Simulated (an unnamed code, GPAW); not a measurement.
**Polarisability and absorbance of two-dimensional SnSe (model structure)**

Wanted: the polarisability per area and the absorbance of a SnSe (model structure) sheet. The cell was made here by substitution or stacking, whether or not such a phase is known. The cell is first relaxed with the unnamed code.

Main program and level: GPAW 26.7.0; DFT, revPBE, plane-wave PAW (GPAW data sets), scalar-relativistic, RPA, optical limit.

## 1. Starting point

The cell holds 4 atoms: 2 Sn and 2 Se. Its edges and angles: a = 4.692 Å, b = 4.092 Å, c = 29.764 Å, α = 90.0°, β = 90.0°, γ = 90.0°. All Ge replaced by Sn in a single layer of GeSe. Vacuum lies along c. The height across the vacuum is the one that the program set for its solve, not the one typed.

Structure file:

```cif
data_structure
_symmetry_space_group_name_H-M 'P 1'
_symmetry_Int_Tables_number 1
_cell_length_a 4.6921
_cell_length_b 4.0922
_cell_length_c 29.7643
_cell_angle_alpha 90.000
_cell_angle_beta 90.000
_cell_angle_gamma 90.000
_cell_volume 571.50
loop_
_atom_site_label
_atom_site_type_symbol
_atom_site_fract_x
_atom_site_fract_y
_atom_site_fract_z
_atom_site_occupancy
Sn1 Sn 0.89100 0.00000 0.36564 1
Sn2 Sn 0.39100 0.50000 0.26545 1
Se3 Se 0.00000 0.00000 0.27593 1
Se4 Se 0.50000 0.50000 0.35515 1
```

## 2. Relaxation

The structure was built or cut out here, so it is relaxed before any spectrum is computed.

This step: DFT, revPBE, plane-wave PAW, default files, scalar-relativistic, relaxation (unnamed code).

input.yaml reads:

```yaml
crystal:
  lattice:
    - [4.692075, 0.0, 0.0]
    - [0.0, 4.092175, 0.0]
    - [0.0, 0.0, 18.78382]
  atoms:
    - { symbol: Sn, position: [0.891, 0.0, 0.57938127] }
    - { symbol: Sn, position: [0.391, 0.5, 0.42061873] }
    - { symbol: Se, position: [0.0, 0.0, 0.43723341] }
    - { symbol: Se, position: [0.5, 0.5, 0.56276659] }
  periodic: [true, true, false]
kpoints:
  mp_grid: { grid: [5, 6, 1] }
scf:
  occupations: { method: fermi_dirac, width: 0.05 }
hamiltonian:
  xc: revpbe
output:
  forces: true
  stress: true
  write_density: true
  write_potential: true
  elf: true
  volumetric_format: npy
relax:
  f_tol: 0.02
  max_steps: 50
  cell: {}
```

On the command line:

```bash
dft run input.yaml --threads 1 --pin off --max-ram 4096MiB --backend cpu --events-out ev --progress --plain --runs-dir out
```

Numbers of over 12 decimals in the logs are rounded to 6 here.

What it wrote:

```text
Warning: crystal.periodic: the lattice vector that does not repeat stood 0.000° off the slab's normal, 18.784 Å along it as the deck builds it. The run solves the slab on a vector along the normal, 29.764 Å long, with every atom where it was (on the deck's vector they left 15.80 Å outside them, and the widest stretch free of ions among them is 2.36 Å). A fractional position that the run reports is one of the run's ce [...]
crystal.periodic: the lattice vector that does not repeat stood 0.000° off the slab's normal, 18.784 Å along it as the deck builds it. The run solves the slab on a vector along the normal, 29.764 Å long, with every atom where it was (on the deck's vector they left 15.80 Å outside them, and the widest stretch free of ions among them is 2.36 Å). A fractional position that the run reports is one of the run's cell, which [...]
Engine: dft, aarch64-unknown-linux-gnu
Pseudopotentials: kind: paw
Pseudopotential: Sn, paw, valence charge 14, recommended cutoff 420 eV (normal), Sn.paw
Pseudopotential: Se, paw, valence charge 16, recommended cutoff 420 eV (normal), Se.paw
Functional definition: revPBE
  parameter kappa = 1.245
  parameter beta = 0.066725
  exchange = pbe_x(kappa = kappa, mu = beta*pi^2/3)
  correlation = pbe_c(beta = beta)
Crystal: 4 atoms, lattice volume = 571.499 Å³
Basis set: ecut = 420 eV, 11193 PW (Γ), exchange–correlation on 64×60×400 points (8 copies of the dense FFT grid, shifted against one another)
Bands: 36, of which v1, the nominal top of the filled ones, is band 30 counted from 1 (29 counted from 0)
Symmetry: 4 space group operations
Space group: Pmn21 (ITA 31), of the structure as read, at distance tolerance 8.3e-5 Å
k-points: 12 of 30 (time reversal used)
Non-local potential: Sn, projectors of the file, l = 0: 2, l = 1: 2, l = 2: 2, l = 3: 2
Non-local potential: Se, projectors of the file, l = 0: 2, l = 1: 2, l = 2: 3, l = 3: 1
PAW form: soft (Blöchl's): semilocal exchange-correlation on the pseudo side does not see the compensation charge
PAW frozen core: Sn, regenerated for the run's functional, and the local potential with it (the file was generated under x = pbe(κ = 0.804, μ = 0.219515), c = pbe(β = 0.066725))
PAW frozen core: Se, regenerated for the run's functional, and the local potential with it (the file was generated under x = pbe(κ = 0.804, μ = 0.219515), c = pbe(β = 0.066725))
PAW one-centre angular grid: Sn, 590 points (default); XC on 64 Gauss nodes
PAW one-centre angular grid: Se, 590 points (default); XC on 64 Gauss nodes
Initial density: superposition of atomic densities (neutral atoms: chi_scale 0, normalization atom), corrected by the library's trained network
Initial wavefunctions: pseudopotential atomic-orbital guess
Functional: x = revpbe(κ = 1.245, μ = 0.219515), c = pbe(β = 0.066725)
SCF iter   1: F=—  HF=-23009.041713 eV  |F-HF|=—  |Δ(HF+E_count)|=         —  Δρ=1.29e-3  dr2=1.40e-2  ethr=1.77e-3  ⟨swp⟩=11.4  Hψ=2307  notcnv=0
preconditioner: auto → Resta (q_TF=auto, 1.874 Å⁻¹)  ε∞=1.7  [insulator: Δε(μ)=1.471 eV  Ē_g=8.363 eV  σ=0.050 eV  W_gap=1.00  n_scr=64 (ndim 8)  ℏωp=6.9 eV  f_vac=0.764  D(μ)=0.00/eV (n_scr^D=0)  ε∞_Penn≈1.7  vacuum switching on, ρ_ref=5.1e-3 e/Å³]
SCF iter   2: F=—  HF=-23009.037080 eV  |F-HF|=—  |Δ(HF+E_count)|=   4.63e-3  Δρ=5.16e-4  dr2=2.82e-3  ethr=2.33e-5  ⟨swp⟩=4.0  Hψ=1168  notcnv=0  defer=12
SCF iter   3: F=—  HF=-23009.037140 eV  |F-HF|=—  |Δ(HF+E_count)|=   6.02e-5  Δρ=2.86e-4  dr2=4.32e-4  ethr=4.70e-6  ⟨swp⟩=3.1  Hψ=762  notcnv=0  defer=12
SCF iter   4: F=—  HF=-23009.037483 eV  |F-HF|=—  |Δ(HF+E_count)|=   3.43e-4  Δρ=1.13e-4  dr2=8.44e-5  ethr=7.20e-7  ⟨swp⟩=3.4  Hψ=903  notcnv=0  defer=12
SCF iter   5: F=—  HF=-23009.037504 eV  |F-HF|=—  |Δ(HF+E_count)|=   2.09e-5  Δρ=2.89e-5  dr2=6.95e-6  ethr=1.41e-7  ⟨swp⟩=3.2  Hψ=899  notcnv=0  defer=12
SCF iter   6: F=—  HF=-23009.037507 eV  |F-HF|=—  |Δ(HF+E_count)|=   3.36e-6  Δρ=4.39e-6  dr2=1.13e-7  ethr=1.16e-8  ⟨swp⟩=2.9  Hψ=727  notcnv=0  defer=12
SCF iter   7: F=-23009.037507 eV  HF=-23009.037508 eV  |F-HF|=8.27e-9  |Δ(HF+E_count)|=   2.25e-7  Δρ=1.95e-6  dr2=2.49e-8  ethr=1.67e-10  ⟨swp⟩=13.8  Hψ=3552  notcnv=0
SCF 1 converged in 7 iterations: F = -23009.037507 eV  dr2 = 2.49e-8
  greatest PAW one-centre occupation: 1.000 electrons in one spin orbital (limit 2), on the Se atom at site 2 (counted from 0), in its partial waves of l = 2
relax step   1: F+E_penalty+E_count = -23009.03750750 eV  Δ(F+E_penalty+E_count) = +0.000e0 eV  max|allowed force component| = 2.489e-1 eV/Å  Δτ_max = 0.0000 Å  P = +1.735 N/m  Ω = 571.499 Å³  fix = [c, alpha, beta]  reactions: c +0.000 N/m  (7 SCF iters, dr2 threshold 1.00e-7 eV, accepted)
Crystal: 4 atoms, lattice volume = 589.146 Å³
Basis set: ecut = 420 eV, 11449 PW (Γ), exchange–correlation on 64×60×400 points (8 copies of the dense FFT grid, shifted against one another)
Initial density: handed on by an earlier stage of this run
Initial wavefunctions: those handed on with the density
iter 1 solved again at ethr=4.97e-5 eV; its pass at ethr=3.10e-3 eV (dr2=2.98e-2 eV) is discarded
SCF iter   1: F=—  HF=-23009.089124 eV  |F-HF|=—  |Δ(HF+E_count)|=         —  Δρ=1.65e-3  dr2=2.85e-2  ethr=4.97e-5  ⟨swp⟩=2.3  Hψ=2573  notcnv=0
preconditioner: auto → Resta (q_TF=auto, 1.864 Å⁻¹)  ε∞=1.7  [insulator: Δε(μ)=1.328 eV  Ē_g=8.099 eV  σ=0.050 eV  W_gap=1.00  n_scr=64 (ndim 8)  ℏωp=6.8 eV  f_vac=0.764  D(μ)=0.00/eV (n_scr^D=0)  ε∞_Penn≈1.7  vacuum switching on, ρ_ref=4.8e-3 e/Å³]
SCF iter   2: F=—  HF=-23009.083680 eV  |F-HF|=—  |Δ(HF+E_count)|=   5.44e-3  Δρ=8.12e-4  dr2=3.85e-3  ethr=4.74e-5  ⟨swp⟩=2.0  Hψ=607  notcnv=0
SCF iter   3: F=—  HF=-23009.083501 eV  |F-HF|=—  |Δ(HF+E_count)|=   1.79e-4  Δρ=3.10e-4  dr2=8.75e-4  ethr=6.41e-6  ⟨swp⟩=3.7  Hψ=917  notcnv=0
SCF iter   4: F=—  HF=-23009.083507 eV  |F-HF|=—  |Δ(HF+E_count)|=   6.04e-6  Δρ=7.25e-5  dr2=3.77e-5  ethr=1.46e-6  ⟨swp⟩=3.1  Hψ=838  notcnv=0
SCF iter   5: F=—  HF=-23009.083557 eV  |F-HF|=—  |Δ(HF+E_count)|=   4.95e-5  Δρ=2.76e-5  dr2=4.57e-6  ethr=6.29e-8  ⟨swp⟩=3.3  Hψ=757  notcnv=0
SCF iter   6: F=—  HF=-23009.083560 eV  |F-HF|=—  |Δ(HF+E_count)|=   3.19e-6  Δρ=9.45e-6  dr2=6.70e-7  ethr=7.62e-9  ⟨swp⟩=3.0  Hψ=759  notcnv=0
SCF iter   7: F=-23009.083560 eV  HF=-23009.083560 eV  |F-HF|=3.42e-8  |Δ(HF+E_count)|=   5.23e-7  Δρ=1.86e-6  dr2=1.86e-8  ethr=6.67e-10  ⟨swp⟩=13.8  Hψ=3722  notcnv=0
SCF 2 converged in 7 iterations: F = -23009.083560 eV  dr2 = 1.86e-8
[...]
SCF iter   4: F=—  HF=-23009.073634 eV  |F-HF|=—  |Δ(HF+E_count)|=   2.95e-4  Δρ=9.47e-5  dr2=5.74e-5  ethr=4.99e-6  ⟨swp⟩=3.2  Hψ=703  notcnv=0
SCF iter   5: F=—  HF=-23009.073676 eV  |F-HF|=—  |Δ(HF+E_count)|=   4.16e-5  Δρ=2.87e-5  dr2=3.51e-6  ethr=9.57e-8  ⟨swp⟩=3.5  Hψ=998  notcnv=0
SCF iter   6: F=—  HF=-23009.073679 eV  |F-HF|=—  |Δ(HF+E_count)|=   3.43e-6  Δρ=6.70e-6  dr2=5.29e-7  ethr=6.67e-10  ⟨swp⟩=15.0  Hψ=4251  notcnv=0
SCF iter   7: F=-23009.073679 eV  HF=-23009.073679 eV  |F-HF|=3.08e-8  |Δ(HF+E_count)|=   6.39e-8  Δρ=2.92e-6  dr2=6.60e-8  ethr=6.67e-10  ⟨swp⟩=12.8  Hψ=3722  notcnv=0
SCF 3 converged in 7 iterations: F = -23009.073679 eV  dr2 = 6.60e-8
  greatest PAW one-centre occupation: 1.000 electrons in one spin orbital (limit 2), on the Se atom at site 3 (counted from 0), in its partial waves of l = 2
relax step   3: F+E_penalty+E_count = -23009.07367943 eV  Δ(F+E_penalty+E_count) = +9.881e-3 eV  max|allowed force component| = 2.151e-1 eV/Å  Δτ_max = 0.1841 Å  P = -0.178 N/m  Ω = 597.506 Å³  energy of the carried Pulay correction = -8.320e-4 eV  fix = [c, alpha, beta]  (7 SCF iters, dr2 threshold 4.00e-7 eV, rejected (line search))
[...]
relax step   4: F+E_penalty+E_count = -23009.10099261 eV  Δ(F+E_penalty+E_count) = -1.743e-2 eV  max|allowed force component| = 8.108e-2 eV/Å  Δτ_max = 0.0480 Å  P = -0.093 N/m  Ω = 601.706 Å³  energy of the carried Pulay correction = -9.629e-4 eV  fix = [c, alpha, beta]  reactions: c +0.000 N/m  (10 SCF iters, accepted)
[...]
relax step   5: F+E_penalty+E_count = -23009.10773457 eV  Δ(F+E_penalty+E_count) = -6.742e-3 eV  max|allowed force component| = 2.767e-2 eV/Å  Δτ_max = 0.0415 Å  P = -0.026 N/m  Ω = 597.728 Å³  energy of the carried Pulay correction = -8.389e-4 eV  fix = [c, alpha, beta]  reactions: c +0.000 N/m  (6 SCF iters, dr2 threshold 4.00e-7 eV, accepted)
[...]
relax step   6: F+E_penalty+E_count = -23009.11306418 eV  Δ(F+E_penalty+E_count) = -5.330e-3 eV  max|allowed force component| = 5.508e-3 eV/Å  Δτ_max = 0.0435 Å  P = +0.030 N/m  Ω = 587.169 Å³  energy of the carried Pulay correction = -5.058e-4 eV  fix = [c, alpha, beta]  reactions: c +0.000 N/m  (7 SCF iters, dr2 threshold 4.78e-8 eV, accepted)
[...]
relax step   7: F+E_penalty+E_count = -23009.11381103 eV  Δ(F+E_penalty+E_count) = -7.469e-4 eV  max|allowed force component| = 3.953e-3 eV/Å  Δτ_max = 0.0123 Å  P = -0.010 N/m  Ω = 585.731 Å³  energy of the carried Pulay correction = -4.599e-4 eV  fix = [c, alpha, beta]  reactions: c +0.000 N/m  (7 SCF iters, dr2 threshold 1.43e-8 eV, accepted)
Initial wavefunctions: pseudopotential atomic-orbital guess (no wavefunctions were taken with the density)
iter 1 solved again at ethr=9.24e-7 eV; its pass at ethr=3.10e-3 eV (dr2=5.54e-4 eV) is discarded
SCF iter   1: F=—  HF=-23009.097911 eV  |F-HF|=—  |Δ(HF+E_count)|=         —  Δρ=2.21e-4  dr2=1.17e-5  ethr=9.24e-7  ⟨swp⟩=5.9  Hψ=3742  notcnv=0
preconditioner: auto → Resta (q_TF=auto, 1.866 Å⁻¹)  ε∞=1.7  [insulator: Δε(μ)=1.228 eV  Ē_g=8.165 eV  σ=0.050 eV  W_gap=1.00  n_scr=64 (ndim 8)  ℏωp=6.9 eV  f_vac=0.767  D(μ)=0.00/eV (n_scr^D=0)  ε∞_Penn≈1.7  vacuum switching on, ρ_ref=4.8e-3 e/Å³]
SCF iter   2: F=—  HF=-23009.108650 eV  |F-HF|=—  |Δ(HF+E_count)|=   1.07e-2  Δρ=1.11e-4  dr2=2.80e-6  ethr=1.95e-8  ⟨swp⟩=3.8  Hψ=737  notcnv=0
SCF iter   3: F=—  HF=-23009.112804 eV  |F-HF|=—  |Δ(HF+E_count)|=   4.15e-3  Δρ=4.93e-5  dr2=8.10e-7  ethr=4.67e-9  ⟨swp⟩=3.8  Hψ=746  notcnv=0  defer=1
SCF iter   4: F=—  HF=-23009.114136 eV  |F-HF|=—  |Δ(HF+E_count)|=   1.33e-3  Δρ=1.21e-5  dr2=1.48e-7  ethr=1.35e-9  ⟨swp⟩=3.4  Hψ=724  notcnv=0  defer=1
SCF iter   5: F=—  HF=-23009.114272 eV  |F-HF|=—  |Δ(HF+E_count)|=   1.37e-4  Δρ=9.28e-7  dr2=7.15e-9  ethr=2.46e-10  ⟨swp⟩=3.1  Hψ=620  notcnv=0  defer=1
SCF iter   6: F=—  HF=-23009.114273 eV  |F-HF|=—  |Δ(HF+E_count)|=   7.85e-7  Δρ=4.08e-7  dr2=1.68e-9  ethr=1.19e-11  ⟨swp⟩=4.0  Hψ=959  notcnv=0  defer=1
SCF iter   7: F=—  HF=-23009.114273 eV  |F-HF|=—  |Δ(HF+E_count)|=   6.46e-8  Δρ=1.13e-7  dr2=1.21e-10  ethr=2.80e-12  ⟨swp⟩=3.5  Hψ=867  notcnv=0  defer=1
SCF iter   8: F=-23009.114273 eV  HF=-23009.114273 eV  |F-HF|=2.14e-9  |Δ(HF+E_count)|=   9.73e-9  Δρ=3.33e-8  dr2=9.80e-12  ethr=1.00e-12  ⟨swp⟩=13.6  Hψ=2732  notcnv=0
SCF 8 converged in 8 iterations: F = -23009.114273 eV  dr2 = 9.80e-12
relax step   8: F+E_penalty+E_count = -23009.11427307 eV  Δ(F+E_penalty+E_count) = -4.620e-4 eV  max|allowed force component| = 4.119e-3 eV/Å  Δτ_max = 0.0000 Å  P = -0.013 N/m  Ω = 585.731 Å³  fix = [c, alpha, beta]  reactions: c +0.000 N/m  stress off target by 3.93e-2 N/m on what of the cell is left free  SCF on the basis re-selected at this cell (its energy is not comparable with the rows above)  (8 SCF iters)
basis re-selected at this cell: Δ(F+E_penalty+E_count) = -4.620e-4 eV, ΔP = -0.003 N/m vs the last step (what re-selecting the basis moved, of the pressure what is left beyond the Pulay correction that the steps carried, after the strain that the cell walked since its last selection, with what the two solves' SCF thresholds leave and, on support functions, any second-order correction that the steps lacked; it is no m [...]
SCF converged after 8 iterations
Free energy (F): -23009.114273 eV
Harris-Foulkes:  -23009.114273 eV  (|F-HF|=2.14e-9)
Internal energy: -23009.114272 eV  (E = F + TS)
E sigma→0 (E₀):  -23009.114273 eV
Entropy (-TS):   -0.000001 eV (-0.000 meV/atom)
Fermi energy:    -3.831292 eV
--- Per-component energies (eV) ---
  E_band       = -1730.901421
  E_kinetic    = 604.253241
  E_local      = -102828.936548  (includes V_loc(G=0)·N_el)
  E_nonlocal   = -1260.586588
  E_hartree    = 51200.008214
  E_xc         = -974.560649
  E_vxc        = -385.961810  (∫ρ·V_xc dr)
  E_paw        = -12108.261703  (= ΣΔE_a)
  E_vpaw       = -259.684934  (= ΣTr[D̂ρ^β])
  E_aug_tail   = -0.001178  (compensation charges beyond the density's cutoff)
  E_ewald      = 42359.327763
  E_core_change = -0.356824  (= ΣΔE_core)
  E_smearing   = -0.000001  (= −TS)
  E_closure    = 0.000000  (closes the sum)
  Σ components = -23009.114273   (vs F -23009.114273, Δ=0.00e0)
--- Forces (eV/Å), atoms counted from 1 ---
  atom   1  Sn    -0.00411922     0.00000000    -0.00323454
  atom   2  Sn    -0.00411922     0.00000000     0.00323454
  atom   3  Se     0.00411916    -0.00000000    -0.00002676
  atom   4  Se     0.00411916    -0.00000000     0.00002676
  max |Σ_I F_I| component: 1.23e-7 eV/Å
--- 2D stress c σ (N/m, compression-positive) ---
       -0.039304      -0.000000       0.000000
       -0.000000       0.013844       0.000000
        0.000000       0.000000       0.000000
  P = ½ c Tr σ = -0.0127 N/m
--- Band table (eV; the first three rows and the last of 12) ---
  k-point 0: bands = [... 26 lower, -7.1736, -6.0532, -6.0427, -4.9037, -2.7563, -1.3230, -0.9143, -0.5449, ... 2 higher]
  k-point 1: bands = [... 26 lower, -6.9519, -6.0930, -5.6010, -5.0018, -2.6345, -1.6086, -1.1885, -1.0026, ... 2 higher]
  k-point 2: bands = [... 26 lower, -6.4985, -6.0077, -5.2630, -4.9513, -2.9796, -2.2326, -2.0707, -1.7939, ... 2 higher]
  k-point 11: bands = [... 26 lower, -7.3166, -7.3166, -5.9159, -5.9159, -1.2889, -1.2889, -0.1106, -0.1106, ... 2 higher]
  the weakly bound empty levels are not read free of the cell's end (no_gap_told)
--- Relaxed structure (7 steps of the walk, 6 accepted, 1 SCFs on fresh bases) ---
  F+E_penalty+E_count = -23009.11427307 eV   max|allowed force component| = 4.119e-3 eV/Å   (the final SCF, on the basis selected at the relaxed cell)
  cell:  # Å, volume = 585.7307 Å³
    - [4.584295, 0.0, 0.0]
    - [0.0, 4.292687, 0.0]
    - [0.0, 0.0, 29.764334]
  atoms:
    - { symbol: Sn, position: [0.904737, 0.0, 0.362530] }
    - { symbol: Sn, position: [0.404737, 0.5, 0.268555] }
    - { symbol: Se, position: [-0.013737, 0.0, 0.271303] }
    - { symbol: Se, position: [0.486263, 0.5, 0.359782] }
```

The job ended after 3.6 min (1 thread of Arm Neoverse V1, shared host; peak memory 0.69 GiB).

With the open boundary the program solves in a cell lengthened to 29.8 Å along the normal; volumes below are of that cell.

Relaxation path:

| step | energy less that of the first step (eV) | largest force component (eV/Å) | volume (Å³) |
| --- | --- | --- | --- |
| 1 | 0.0000 | 0.2489 | 571.50 |
| 2 | -0.0461 | 0.2695 | 589.15 |
| 3 | -0.0362 | 0.2151 | 597.51 |
| 4 | -0.0635 | 0.0811 | 601.71 |
| 5 | -0.0702 | 0.0277 | 597.73 |
| 6 | -0.0756 | 0.0055 | 587.17 |
| 7 | -0.0763 | 0.0040 | 585.73 |
| 8* | -0.0768 | 0.0041 | 585.73 |

Relaxation steps marked * repeat the geometry before them on a plane-wave basis chosen anew for their cell, so energy and pressure can jump there. Relaxation step 3 was tried and not accepted.

The run keeps the 4 symmetry operations that it works with, so distortions that break them were not tested.

| cell as run | before | after | change |
| --- | --- | --- | --- |
| a (Å) | 4.692 | 4.584 | -2.3 % |
| b (Å) | 4.092 | 4.293 | +4.9 % |

The atoms that moved most (Å, along periodic axes as changes of fractional coordinates times the final cell, across vacuum about the mean position):

| atom | dx | dy | dz | length |
| --- | --- | --- | --- | --- |
| Se3 | -0.063 | 0.000 | -0.138 | 0.151 |
| Se4 | -0.063 | 0.000 | 0.138 | 0.151 |
| Sn2 | 0.063 | 0.000 | 0.093 | 0.112 |
| Sn1 | 0.063 | 0.000 | -0.093 | 0.112 |

The relaxed structure:

```cif
data_structure
_symmetry_space_group_name_H-M 'P 1'
_symmetry_Int_Tables_number 1
_cell_length_a 4.5843
_cell_length_b 4.2927
_cell_length_c 29.7643
_cell_angle_alpha 90.000
_cell_angle_beta 90.000
_cell_angle_gamma 90.000
_cell_volume 585.73
loop_
_atom_site_label
_atom_site_type_symbol
_atom_site_fract_x
_atom_site_fract_y
_atom_site_fract_z
_atom_site_occupancy
Sn1 Sn 0.90474 0.00000 0.36253 1
Sn2 Sn 0.40474 0.50000 0.26855 1
Se3 Se 0.98626 0.00000 0.27130 1
Se4 Se 0.48626 0.50000 0.35978 1
```

The relaxation ends with a largest force component of 0.0041 eV/Å.

[end of part 1 of 2]

[Machine, clock and banner lines and Python warnings are left out of the logs.]

[Logs are printed without paths, hosts, clocks, repeated set-up lines and the standing remarks that a program may print on its own settings, such as how far it seeks lower states.]

[Hosts, paths, dates, database ids (printed as entryN), source tags and the programs' standing remarks are cut or masked in the printed files.]
